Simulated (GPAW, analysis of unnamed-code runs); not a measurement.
# A hop of Be in Be2C (Fm-3m), charge −2 (GPAW), part 3 of 3

Wanted: path and barrier of a jump of Be in Be2C (Fm-3m) at charge −2. The case: V_Be hop (2.2 Å), in a cell of 48 host atoms with 1 Be taken out.

GPAW 26.7.0; GPAW plane-wave PAW DFT, PBE; nudged elastic band between two relaxed defect structures at fixed charge in a uniform background.

So far: The starting structure; Relaxation of the start point, charge −2; Relaxation of the end point, charge −2.

### 4. Nudged elastic band, charge −2

5 movable images are laid between the ends by interpolation. Each image feels the true force across the path and a spring force along it. The highest image is set to climb to the top of the path.

This step: GPAW plane-wave PAW DFT, PBE; nudged elastic band between two relaxed defect structures at fixed charge in a uniform background.

run.py reads:

```python
import numpy as np
from ase.io import read, write
from ase.mep import NEB
from ase.optimize import BFGS
from ase.parallel import parprint
from gpaw import GPAW, PW

start, end = read('start.xyz'), read('end.xyz')
images = [start] + [start.copy() for i in range(5)] + [end]
for i, atoms in enumerate(images):
    atoms.calc = GPAW(mode=PW(520),
                      xc='PBE',
                      kpts={'size': (1, 1, 1), 'gamma': True},
                      charge=-2,
                      occupations={'name': 'fermi-dirac', 'width': 0.001},
                      nbands=72,
                      convergence={'density': 1e-05, 'forces': 0.001},
                      maxiter=150,
                      symmetry='off',
                      txt=f'image{i}.txt')
neb = NEB(images, k=0.1, climb=True, method='improvedtangent')
neb.interpolate(method='idpp', mic=True)
start.get_forces(); end.get_forces()
opt = BFGS(neb, trajectory='neb.traj', logfile='-')
done = opt.run(fmax=0.05, steps=45)
parprint('Converged:', done)
energies = np.array([a.get_potential_energy() for a in images])
parprint('Energies less the start (eV):', (energies - energies[0]).round(4))
parprint(f'Barrier: {energies.max() - energies[0]:.4f} eV forward, {energies.max() - energies[-1]:.4f} eV backward')
```

start.xyz reads:

```xyz
47
Lattice="-4.347858724248592 4.347858724248589 4.347858724248576 4.347858724248585 -4.347858724248603 4.347858724248576 4.347858724248594 4.3478587242486135 -4.347858724248576" Properties=species:S:1:pos:R:3 pbc="T T T"
Be       1.09888701       1.12373277      -1.07725962
Be       1.09852138      -1.07561380       1.12187242
Be       5.42627241       1.05195841      -1.07799681
Be       5.42636192      -1.07588730       1.05029092
[... 3 atom lines left out ...]
Be       1.07916060       5.47197741      -1.09825317
[... 2 atom lines left out ...]
Be       1.07926066      -1.09590666       5.46930928
[... 5 atom lines left out ...]
Be       3.26250232       1.08744322      -0.93238384
Be       3.26240231      -0.93016322       1.08605125
[... 4 atom lines left out ...]
Be       5.28058524       1.08814414       1.08593586
[... 2 atom lines left out ...]
Be       3.26265705       3.10625433       1.08599593
Be       3.26277223       1.08801638       3.10406162
[... 6 atom lines left out ...]
C        4.41157239      -0.06159829      -0.06365917
[... 1 atom line left out ...]
C        2.15932217       4.35391372      -2.17986814
[... 6 atom lines left out ...]
C        4.41147846       2.23693069       2.23539120
[... 3 atom lines left out ...]
C        2.17983758       2.17048356       4.32994650
```

end.xyz reads:

```xyz
47
Lattice="-4.347858724248592 4.347858724248589 4.347858724248576 4.347858724248585 -4.347858724248603 4.347858724248576 4.347858724248594 4.3478587242486135 -4.347858724248576" Properties=species:S:1:pos:R:3 pbc="T T T"
Be       1.09732124       1.08777842      -1.08892320
Be       1.09712104      -1.08680889       1.08570863
Be       5.44525841       1.08623881      -0.93309235
Be       5.44510332      -0.93148716       1.08447947
[... 3 atom lines left out ...]
Be       1.09722561       5.43540209      -1.24462820
[... 2 atom lines left out ...]
Be       1.09742806      -1.24277192       5.43334877
[... 5 atom lines left out ...]
Be       3.28104105       1.05019386      -1.07915446
Be       3.28081978      -1.07732390       1.04831494
[... 4 atom lines left out ...]
Be       3.42858451       1.08692309       1.08510311
[... 2 atom lines left out ...]
Be       3.28107039       3.25106234       1.12142951
Be       3.28094613       1.12356964       3.24917658
[... 6 atom lines left out ...]
C        4.29524958      -0.06344426      -0.06528876
[... 1 atom line left out ...]
C        2.24681847       4.28488029      -2.11302130
[... 6 atom lines left out ...]
C        4.29521243       2.23714640       2.23515668
[... 3 atom lines left out ...]
C        2.17895955       2.19099266       4.35090186
```

Run with:

```console
$ OMP_NUM_THREADS=1 mpirun -n 8 gpaw python run.py > stdout
```

The program printed:

```text
[shortened: banners, details of potentials and solvers, and blank lines are left out]
Step          Energy          fmax
BFGS:    0     -249.228408        1.175441
BFGS:    1     -249.301642        0.602689
BFGS:    2     -249.347535        0.163956
BFGS:    3     -249.351906        0.163772
BFGS:    4     -249.359192        0.066931
BFGS:    5     -249.360022        0.055651
BFGS:    6     -249.360926        0.048272
Converged: True
Energies less the start (eV): [ 0.000e+00  2.110e-01  5.694e-01  7.261e-01  5.704e-01  2.122e-01
 -1.000e-04]
Barrier: 0.7261 eV forward, 0.7261 eV backward
```

Images along the path:

```tsv
image	path (Å)	energy (eV)	Be23: x, y, z (Å)
0	0.000	0.0000	5.281, 1.088, 1.086
1	0.333	0.2110	4.976, 1.088, 1.086
2	0.663	0.5694	4.665, 1.088, 1.085
3	0.990	0.7261	4.354, 1.087, 1.085
4	1.318	0.5704	4.043, 1.087, 1.085
5	1.647	0.2122	3.733, 1.087, 1.085
6	1.980	-0.0001	3.429, 1.087, 1.085
```

This step gave:

```
barrier forward  : 0.7261 eV
barrier backward : 0.7261 eV
end less start   : -7.90e-5 eV
hop length       : 1.852 Å
```

The band met its tolerance of 0.05 eV/Å after 7 iterations, with image 3 on top (the start counts as 0). Be23, which moves farthest between the ends, has 4 C at 1.84 to 1.96 Å nearest at the start and 2 C at 1.66 Å at the top.

### 5. What came out

| Property | Result |
| --- | --- |
| barrier forward | 0.73 eV |
| barrier backward | 0.73 eV |
| end less start | 0.00 eV |
| hop length | 1.85 Å |
| band iterations, as the log counts them | 7 |

In words: The top of the band lies 0.73 eV above the start and 0.73 eV above the end, which are alike in energy and neighbours. With an assumed prefactor of 1e13 per second it gives one hop a second along this one path at about 280 K; whether such hops link up through the crystal wasn't checked. At the top Be23 stands 1.66 Å from its nearest C, 0.18 Å closer than at the start. The order of the top as a saddle was not checked for all atoms, so a bent path could be lower. No image-charge correction is applied; it largely cancels along a path if the charge stays localised alike. Limits: sampling at the zone centre alone can move energies of charged and open-shell states by tenths of an eV or more in cells of this size; periodic copies of the defect are only 7.5 Å apart.

[Logs are printed without paths, hosts, clocks, repeated set-up lines and the standing remarks that a program may print on its own settings, such as how far it seeks lower states.]

[Hosts, paths, dates, database ids (printed as entryN), source tags and the programs' standing remarks are cut or masked in the printed files.]
